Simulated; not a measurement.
**AgBr (Fm-3m): how robust is the cRPA U?**

Wanted: the sensitivity and cost of U and J for AgBr (Fm-3m).

Method: constrained RPA on PBE, plane waves, PAW.

The database entry behind the starting cell differs from later determinations by our own check (about 0.6 % short of the room-temperature cell), so it need not match the best structure at ambient conditions.

In doubt: RPA on norm-conserving files with a d shell is listed as unsure (step 6), so the values of those runs are not to be relied on.

### Step 1. The starting structure

It takes space group Fm-3m (No. 225, cubic). Conventional cell: a = 5.740 Å, b = 5.740 Å, c = 5.740 Å, α = 90.00°, β = 90.00°, γ = 90.00°. Ag has 6 Br at 2.87 Å nearest. Nearest to Br lie 6 Ag at 2.87 Å. Farther neighbours and most contacts between anions are not listed.

Structure file:

```cif
data_structure
_symmetry_space_group_name_H-M 'P 1'
_symmetry_Int_Tables_number 1
_cell_length_a 4.0590
_cell_length_b 4.0590
_cell_length_c 4.0590
_cell_angle_alpha 60.000
_cell_angle_beta 60.000
_cell_angle_gamma 60.000
_cell_volume 47.29
loop_
_atom_site_label
_atom_site_type_symbol
_atom_site_fract_x
_atom_site_fract_y
_atom_site_fract_z
_atom_site_occupancy
Ag1 Ag 0.00000 0.00000 0.00000 1
Br2 Br 0.50000 0.50000 0.50000 1
```

The cell and positions come from the Crystallography Open Database and are kept as given unless a step says otherwise. The default PAW set here is soft_2. Its files were made with PBE.

### Step 2. Base: Ag d + anion p, bands v8 to v1, 6×6×6 mesh, medium accuracy

Constrained RPA screens the interaction with every transition except those inside the target bands, which a later many-body model would treat itself.

input.yaml

```yaml
crystal:
  lattice:
    - [0.0, -2.87015, -2.87015]
    - [2.87015, 0.0, -2.87015]
    - [2.87015, -2.87015, 0.0]
  atoms:
    - { symbol: Ag, position: [0.0, 0.0, 0.0] }
    - { symbol: Br, position: [0.5, 0.5, 0.5] }
kpoints:
  mp_grid: { grid: [12, 12, 12] }
hamiltonian:
  xc: pbe
scf:
  occupations: { method: gaussian, width: 0.08 }
  n_extra_bands: 19
  max_iter: 150
output:
  crpa:
    kmesh: [6, 6, 6]
    target_bands: [v8, v1]
    projections: [{ species: Ag, l: d, shell: 4 }, { species: Br, l: p, shell: 4 }]
  local_orbitals:
    kmesh: [6, 6, 6]
    orbitals: [{ species: Ag, l: d, shell: 4 }, { species: Br, l: p, shell: 4 }]
    window: { bands: [v8, v1] }
    seedname: lo
```

Started as:

```bash
dft run input.yaml --threads 4 --pin off --max-ram 9216MiB --backend cpu --events-out ev --progress --plain --runs-dir out
```

Numbers of over 12 decimals in the logs are rounded to 6 here.

The log of the run:

```text
scf.n_extra_bands = 19 over 13 filled bands (N_el = 26.0): the run solves 32 bands
Engine: dft, aarch64-unknown-linux-gnu
Pseudopotentials: kind: paw
Pseudopotential: Ag, paw, valence charge 19, recommended cutoff 420 eV (normal), Ag.paw
Pseudopotential: Br, paw, valence charge 7, recommended cutoff 420 eV (normal), Br.paw
Functional definition: PBE
  parameter kappa = 0.804
  parameter beta = 0.066725
  exchange = pbe_x(kappa = kappa, mu = beta*pi^2/3)
  correlation = pbe_c(beta = beta)
Crystal: 2 atoms, lattice volume = 47.287 Å³
Basis set: ecut = 420 eV, 941 PW (Γ)
Bands: 32, of which v1, the nominal top of the filled ones, is band 13 counted from 1 (12 counted from 0)
Symmetry: 48 space group operations
Space group: Fm-3m (ITA 225), of the structure as read, at distance tolerance 3.6e-5 Å
k-points: 72 of 1728
Non-local potential: Ag, projectors of the file, l = 0: 3, l = 1: 2, l = 2: 2, l = 3: 1
Non-local potential: Br, projectors of the file, l = 0: 2, l = 1: 2, l = 2: 2
PAW form: soft (Blöchl's): semilocal exchange-correlation on the pseudo side does not see the compensation charge
PAW one-centre angular grid: Ag, 590 points (default); XC on 64 Gauss nodes
PAW one-centre angular grid: Br, 110 points (default); XC on 64 Gauss nodes
Initial density: superposition of atomic densities (neutral atoms: chi_scale 0, normalization atom), corrected by the library's trained network
Initial wavefunctions: pseudopotential atomic-orbital guess
Functional: x = pbe(κ = 0.804, μ = 0.219515), c = pbe(β = 0.066725)
SCF iter   1: F=—  HF=-10374.347802 eV  |F-HF|=—  |Δ(HF+E_count)|=         —  Δρ=4.07e-4  dr2=5.33e-5  ethr=1.77e-3  ⟨swp⟩=5.9  Hψ=10079  notcnv=0  defer=627
preconditioner: auto → none  [insulator: Δε(μ)=0.670 eV  Ē_g=21.355 eV  σ=0.080 eV  W_gap=1.00  n_scr=14 (ndim 8)  ℏωp=22.9 eV  f_vac=0.022  D(μ)=0.00/eV (n_scr^D=0)  ε∞_Penn≈2.2]
SCF iter   2: F=—  HF=-10374.348969 eV  |F-HF|=—  |Δ(HF+E_count)|=   1.17e-3  Δρ=2.16e-4  dr2=1.01e-5  ethr=2.05e-7  ⟨swp⟩=3.1  Hψ=4462  notcnv=0  defer=691
SCF iter   3: F=—  HF=-10374.348994 eV  |F-HF|=—  |Δ(HF+E_count)|=   2.48e-5  Δρ=1.23e-4  dr2=5.49e-6  ethr=3.88e-8  ⟨swp⟩=2.0  Hψ=2196  notcnv=0  defer=691
SCF iter   4: F=—  HF=-10374.348995 eV  |F-HF|=—  |Δ(HF+E_count)|=   1.46e-6  Δρ=4.40e-5  dr2=2.43e-7  ethr=2.11e-8  ⟨swp⟩=2.2  Hψ=1840  notcnv=0  defer=691
iter 5 did not close the SCF: its close was put off for the readings that it lacked (scf_convergence_deferred on its scf_iter line)
SCF iter   5: F=-10374.348997 eV  HF=-10374.348997 eV  |F-HF|=2.19e-8  |Δ(HF+E_count)|=   2.08e-6  Δρ=8.33e-6  dr2=3.19e-8  ethr=9.34e-10  ⟨swp⟩=2.0  Hψ=2162  notcnv=0  defer=691
[...]
cRPA screening: q 17/216 (q-point 8)
cRPA screening: q 23/216 (q-point 9)
cRPA screening: q 35/216 (q-point 10)
cRPA screening: q 47/216 (q-point 11)
cRPA screening: q 59/216 (q-point 12)
cRPA screening: q 65/216 (q-point 15)
[...]
cRPA screening: q 198/216 (q-point 89)
cRPA screening: q 204/216 (q-point 94)
cRPA screening: q 210/216 (q-point 95)
cRPA screening: q 216/216 (q-point 130)
SCF converged after 6 iterations
Free energy (F): -10374.348997 eV
Harris-Foulkes:  -10374.348997 eV  (|F-HF|=1.64e-11)
Internal energy: -10374.348997 eV  (E = F + TS)
E sigma→0 (E₀):  -10374.348997 eV
Fermi energy:    8.554248 eV
--- Per-component energies (eV) ---
  E_band       = -361.616997
  E_kinetic    = 661.706206
  E_local      = -3325.082013  (includes V_loc(G=0)·N_el)
  E_nonlocal   = 153.892122
  E_hartree    = 1456.073711
  E_xc         = -447.554532
  E_vxc        = -336.076299  (∫ρ·V_xc dr)
  E_paw        = -6152.066296  (= ΣΔE_a)
  E_vpaw       = -428.208630  (= ΣTr[D̂ρ^β])
  E_aug_tail   = 0.000319  (compensation charges beyond the density's cutoff)
  E_ewald      = -2721.318514
  E_smearing   = -0.000000  (= −TS)
  E_closure    = -0.000000  (closes the sum)
  Σ components = -10374.348997   (vs F -10374.348997, Δ=0.00e0)
--- Band table (eV; the first three rows and the last of 72) ---
  k-point 0: bands = [... 9 lower, 5.4100, 6.2727, 6.2727, 6.2727, 8.8801, 18.1310, 18.1310, 18.1310, ... 15 higher]
  k-point 1: bands = [... 9 lower, 5.4296, 6.0457, 6.5221, 6.5221, 9.3095, 17.3408, 18.0169, 18.0169, ... 15 higher]
  k-point 2: bands = [... 9 lower, 5.4838, 5.8784, 6.9764, 6.9764, 10.1914, 16.2542, 17.3558, 17.3558, ... 15 higher]
  k-point 71: bands = [... 9 lower, 5.8330, 5.9179, 5.9179, 6.6760, 11.9946, 15.3536, 15.8834, 15.8834, ... 15 higher]
--- cRPA (band scheme, projected local orbitals): target bands 6..13 (1-based), 8 Wannier function(s), 6×6×6 mesh, 26 bands' worth read of 31 solved, ecut_chi 136.0 eV, v(q+G=0) probe_charge, pair densities all_electron ---
  bands read: the sum over 26 bands ends inside a degenerate multiplet in 21 slots, whose members it reads at an even weight; the widest, k=0: bands 25 to 27 (counted from 1) at 2/3 each
  χ-basis size per q: N_G = 164..174
  window electrons = 16.0000, filled by tetrahedron_uncorrected; constrained ε̄⁻¹(q = 0, 0) head = 0.166172; min gauge Gram eig = 0.7054
  Kanamori averages over each shell's own Wannier functions (sites counted from 0, functions from 1):
  Each shell's averages of U are screened by what lies outside the whole window alone: parameters of one model of all the shells.
    Site 0, 4D, 5 of 5 d orbitals (Wannier functions 1, 2, 3, 4, 5; wannier90's mr 1, 2, 3, 4, 5):
      screened: U = 5.8756 eV, U' = 4.7818 eV, J = 0.5465 eV
      screened, to within: U = 1.7e-2 eV, U' = 1.7e-2 eV, J = 7.7e-4 eV
      bare: V = 18.6751 eV, V' = 17.2497 eV, J = 0.7115 eV
    Site 1, 4P, 3 of 3 p orbitals (Wannier functions 6, 7, 8; wannier90's mr 1, 2, 3):
      screened: U = 3.3862 eV, U' = 2.5353 eV, J = 0.3822 eV
      screened, to within: U = 3.6e-3 eV, U' = 3.6e-3 eV, J = 5.8e-4 eV
      bare: V = 11.4806 eV, V' = 10.1358 eV, J = 0.5964 eV
  Hermiticity witness max|P − P†| over intra, direct and exchange elements: 7.11e-15 eV (screened), 3.55e-15 eV (bare)
  Reality witness max|Im| over intra, direct and exchange elements: 9.58e-10 eV (screened), 1.36e-13 eV (bare)
```

Elapsed: 8.7 min, on 4 threads of Arm Neoverse V2, shared host; peak memory 0.61 GiB.

The column dr2 measures how far the density is from self-consistency, as an energy; F and HF (Harris–Foulkes) agree once it is small.

This step gave:

```yaml
u: 5.876 eV
u_prime_inter_orbital: 4.782 eV
j: 0.5465 eV
bare_v: 18.68 eV
bare_j: 0.7115 eV
stated_bound_on_u: 0.01691 eV
u_over_bare_v: 0.3146
electrons_in_the_window: 16
head_of_the_constrained_inverse_dielectric_matrix: 0.1662
least_eigenvalue_of_the_projection_s_overlap: 0.7054
target_functions: 8
bands_in_the_sums: 26
r_m_s_miss_of_the_model_bands: 0.005033 eV
width_of_the_target_bands: 5.273 eV
weight_of_the_projected_orbitals_in_the_window: 0.9705
```

On the Ag d shell, screening brings the on-site interaction from 18.7 eV down to U = 5.88 eV.

### Step 3. Changed: 4×4×4 mesh

input.yaml, the sections that differ from step 2:

```yaml
output:
  crpa:
    kmesh: [4, 4, 4]
    target_bands: [v8, v1]
    projections: [{ species: Ag, l: d, shell: 4 }, { species: Br, l: p, shell: 4 }]
# crystal, kpoints, hamiltonian, scf: as in step 2
```

The log of the run:

```text
[...]
Crystal: 2 atoms, lattice volume = 47.287 Å³
Basis set: ecut = 420 eV, 941 PW (Γ)
Bands: 32, of which v1, the nominal top of the filled ones, is band 13 counted from 1 (12 counted from 0)
[... 1 set-up line as in the run before ...]
[...]
k-points: 72 of 1728
[...]
SCF iter   1: F=—  HF=-10374.347802 eV  |F-HF|=—  |Δ(HF+E_count)|=         —  Δρ=4.07e-4  dr2=5.33e-5  ethr=1.77e-3  ⟨swp⟩=5.9  Hψ=10079  notcnv=0  defer=627
[...]
SCF iter   6: F=-10374.348997 eV  HF=-10374.348997 eV  |F-HF|=1.64e-11  |Δ(HF+E_count)|=   6.59e-9  Δρ=2.59e-6  dr2=2.88e-9  ethr=1.23e-10  ⟨swp⟩=7.8  Hψ=12594  notcnv=0
SCF 1 converged in 6 iterations: F = -10374.348997 eV  dr2 = 2.88e-9
[...]
NSCF: frozen V_eff on 8 k-points
[...]
cRPA screening: q 1/64
cRPA screening: q 2/64
cRPA screening: q 8/64 (q-point 3)
cRPA screening: q 11/64 (q-point 6)
cRPA screening: q 17/64 (q-point 7)
[...]
E sigma→0 (E₀):  -10374.348997 eV
Fermi energy:    8.554248 eV
[...]
--- Band table (eV; the first three rows and the last of 72) ---
  k-point 0: bands = [... 9 lower, 5.4100, 6.2727, 6.2727, 6.2727, 8.8801, 18.1310, 18.1310, 18.1310, ... 15 higher]
  k-point 1: bands = [... 9 lower, 5.4296, 6.0457, 6.5221, 6.5221, 9.3095, 17.3408, 18.0169, 18.0169, ... 15 higher]
  k-point 2: bands = [... 9 lower, 5.4838, 5.8784, 6.9764, 6.9764, 10.1914, 16.2542, 17.3558, 17.3558, ... 15 higher]
  k-point 71: bands = [... 9 lower, 5.8330, 5.9179, 5.9179, 6.6760, 11.9946, 15.3536, 15.8834, 15.8834, ... 15 higher]
[...]
χ-basis size per q: N_G = 165..176
[...]
screened: U = 5.8625 eV, U' = 4.7678 eV, J = 0.5469 eV
      screened, to within: U = 1.1e-2 eV, U' = 1.1e-2 eV, J = 7.6e-4 eV
      bare: V = 18.6936 eV, V' = 17.2676 eV, J = 0.7119 eV
    Site 1, 4P, 3 of 3 p orbitals (Wannier functions 6, 7, 8; wannier90's mr 1, 2, 3):
      screened: U = 3.3749 eV, U' = 2.5198 eV, J = 0.3843 eV
      screened, to within: U = 2.9e-3 eV, U' = 2.9e-3 eV, J = 4.8e-4 eV
      bare: V = 11.5398 eV, V' = 10.1911 eV, J = 0.5987 eV
[...]
[key lines of the parts left out:]
SCF converged after 6 iterations
Free energy (F): -10374.348997 eV
```

The job ended after 65 s (4 threads; peak memory 0.51 GiB; 3.6 min of CPU time).

This step gave:

```
U                                                 : 5.862 eV
U prime (inter-orbital)                           : 4.768 eV
J                                                 : 0.5469 eV
bare V                                            : 18.69 eV
bare J                                            : 0.7119 eV
stated bound on U                                 : 0.01014 eV
U over bare V                                     : 0.3136
electrons in the window                           : 16
head of the constrained inverse dielectric matrix : 0.1487
least eigenvalue of the projection's overlap      : 0.6876
target functions                                  : 8
bands in the sums                                 : 26
width of the target bands                         : 5.273 eV
weight of the projected orbitals in the window    : 0.9705
```

On the Ag d shell, screening brings the on-site interaction from 18.7 eV down to U = 5.86 eV.

### Step 4. Changed: 2×2×2 mesh

Changes to input.yaml since step 3:

```diff
@@ -18,3 +18,3 @@
   crpa:
-    kmesh: [4, 4, 4]
+    kmesh: [2, 2, 2]
     target_bands: [v8, v1]
```

The log of the run:

```text
[...]
Crystal: 2 atoms, lattice volume = 47.287 Å³
Basis set: ecut = 420 eV, 941 PW (Γ)
Bands: 32, of which v1, the nominal top of the filled ones, is band 13 counted from 1 (12 counted from 0)
[... 1 set-up line as in the run before ...]
[...]
k-points: 72 of 1728
[...]
χ-basis size per q: N_G = 168..174
[...]
screened: U = 5.7923 eV, U' = 4.6873 eV, J = 0.5514 eV
      screened, to within: U = 1.5e-2 eV, U' = 1.5e-2 eV, J = 8.0e-4 eV
      bare: V = 18.9106 eV, V' = 17.4726 eV, J = 0.7176 eV
    Site 1, 4P, 3 of 3 p orbitals (Wannier functions 6, 7, 8; wannier90's mr 1, 2, 3):
      screened: U = 3.4104 eV, U' = 2.4899 eV, J = 0.4226 eV
      screened, to within: U = 3.3e-3 eV, U' = 3.3e-3 eV, J = 5.7e-4 eV
      bare: V = 12.2837 eV, V' = 10.8759 eV, J = 0.6442 eV
[...]
[key lines of the parts left out:]
SCF converged after 6 iterations
Free energy (F): -10374.348997 eV
Fermi energy:    8.554248 eV
```

The job ended after 5.4 s (4 threads; peak memory 0.47 GiB).

Numbers from this step:

```yaml
u: 5.792 eV
u_prime_inter_orbital: 4.687 eV
j: 0.5514 eV
bare_v: 18.91 eV
bare_j: 0.7176 eV
stated_bound_on_u: 0.01435 eV
u_over_bare_v: 0.3063
electrons_in_the_window: 16
head_of_the_constrained_inverse_dielectric_matrix: 0.07777
least_eigenvalue_of_the_projection_s_overlap: 0.7196
target_functions: 8
bands_in_the_sums: 26
width_of_the_target_bands: 5.273 eV
weight_of_the_projected_orbitals_in_the_window: 0.9705
```

On the Ag d shell, screening brings the on-site interaction from 18.9 eV down to U = 5.79 eV.

### Step 5. Changed: spin-orbit coupling, which the program doesn't serve

This step: constrained RPA on PBE with spin-orbit coupling, plane waves, PAW.

Changes to input.yaml since step 4:

```diff
@@ -16,5 +16,8 @@
   max_iter: 150
+magnetization:
+  noncollinear: true
+  spin_orbit: true
 output:
   crpa:
-    kmesh: [2, 2, 2]
+    kmesh: [6, 6, 6]
     target_bands: [v8, v1]
```

The log of the run:

```text
Error: output.crpa with magnetization.noncollinear: true — the cRPA pipeline runs scalar-band solve channels only (unpolarised or collinear) — spinor oscillator elements are not implemented; use a collinear or unpolarised deck, or drop the output.crpa: request
```

Wall time 0.02 s (4 threads); peak memory 0.032 GiB.

The program refused the input before any cycle.

The program's message: “Error: output.crpa with magnetization.noncollinear: true — the cRPA pipeline runs scalar-band solve channels only (unpolarised or collinear) — spinor oscillator elements are not implemented; use a col …”

The fault put into this input: spin-orbit coupling, which the program doesn't serve.

### Step 6. Changed: potentials

This step: constrained RPA on PBE, plane waves, norm-conserving pseudopotentials.

Changes to input.yaml since step 5:

```diff
@@ -12,2 +12,3 @@
   xc: pbe
+  pseudopotentials: { kind: nc }
 scf:
@@ -16,5 +17,2 @@
   max_iter: 150
-magnetization:
-  noncollinear: true
-  spin_orbit: true
 output:
```

The log of the run:

```text
[...]
Crystal: 2 atoms, lattice volume = 47.287 Å³
Basis set: ecut = 960 eV, 3143 PW (Γ)
Bands: 32, of which v1, the nominal top of the filled ones, is band 13 counted from 1 (12 counted from 0)
[... 1 set-up line as in the run before ...]
[...]
k-points: 72 of 1728
[...]
χ-basis size per q: N_G = 164..174
[...]
screened: U = 5.8724 eV, U' = 4.7830 eV, J = 0.5443 eV
      screened, to within: U = 1.8e-2 eV, U' = 1.8e-2 eV, J = 9.8e-4 eV
      bare: V = 18.6761 eV, V' = 17.2502 eV, J = 0.7118 eV
    Site 1, 4P, 3 of 3 p orbitals (Wannier functions 6, 7, 8; wannier90's mr 1, 2, 3):
      screened: U = 3.3835 eV, U' = 2.5347 eV, J = 0.3817 eV
      screened, to within: U = 7.8e-3 eV, U' = 7.8e-3 eV, J = 1.2e-3 eV
      bare: V = 11.4805 eV, V' = 10.1362 eV, J = 0.5966 eV
[...]
[key lines of the parts left out:]
SCF converged after 8 iterations
Free energy (F): -4748.526428 eV
Fermi energy:    8.597321 eV
```

The job ended after 16 min (4 threads; peak memory 1.1 GiB; 61 min of CPU time).

This step gave:

```yaml
u: 5.872 eV
u_prime_inter_orbital: 4.783 eV
j: 0.5443 eV
bare_v: 18.68 eV
bare_j: 0.7118 eV
stated_bound_on_u: 0.01706 eV
u_over_bare_v: 0.3144
electrons_in_the_window: 16
head_of_the_constrained_inverse_dielectric_matrix: 0.1663
least_eigenvalue_of_the_projection_s_overlap: 0.7048
target_functions: 8
bands_in_the_sums: 26
width_of_the_target_bands: 5.271 eV
weight_of_the_projected_orbitals_in_the_window: 0.9711
```

On the Ag d shell, screening brings the on-site interaction from 18.7 eV down to U = 5.87 eV.

### Step 7. Side by side

Times are wall times on 4 threads of Arm Neoverse V2, shared host, good to a factor of about two.

| run | bare V (eV) | U (eV) | J (eV) | bound on U (eV) | width (eV) | time |
| --- | --- | --- | --- | --- | --- | --- |
| target window | 18.68 | 5.876 | 0.546 | 0.0169 | 5.27 | 8.7 min |
| 4×4×4 mesh | 18.69 | 5.862 | 0.547 | 0.0101 | 5.27 | 65 s |
| 2×2×2 mesh | 18.91 | 5.792 | 0.551 | 0.0144 | 5.27 | 5.4 s |
| potentials | 18.68 | 5.872 | 0.544 | 0.0171 | 5.27 | 16 min |

### Step 8. What came out

| Property | Result |
| --- | --- |
| target window | U 5.88 eV, J 0.55 eV |
| 4×4×4 mesh | U 5.86 eV, J 0.55 eV |
| 2×2×2 mesh | U 5.79 eV, J 0.55 eV |
| potentials | U 5.87 eV, J 0.54 eV |

**Reading.** 4×4×4 mesh moves U by −0.01 eV (within the solver's bounds, for the mean over orbitals) at 0.13 times the time. 2×2×2 mesh moves U by −0.08 eV at 0.010 times the time. Potentials moves U by −0.003 eV (within the solver's bounds, for the mean over orbitals). The printed bound covers the solver alone, not the mesh, and no denser mesh than the base was run. The parent state is non-magnetic and the interaction static (zero frequency); U depends on the window and the orbitals, so it belongs to this model alone. A window that holds the anion p bands defines a model with explicit ligands; its U belongs to that model and is not the U of DFT+U.

[Paths, hosts, dates, memory and timing lines, banners, echoed tables and standing remarks are left out of the program output.]

[Logs are printed without paths, hosts, clocks, repeated set-up lines and the standing remarks that a program may print on its own settings, such as how far it seeks lower states.]

[Runs of the session that timed out or met a known fault of the program may be left out.]

[Hosts, paths, dates, database ids (printed as entryN), source tags and the programs' standing remarks are cut or masked in the printed files.]
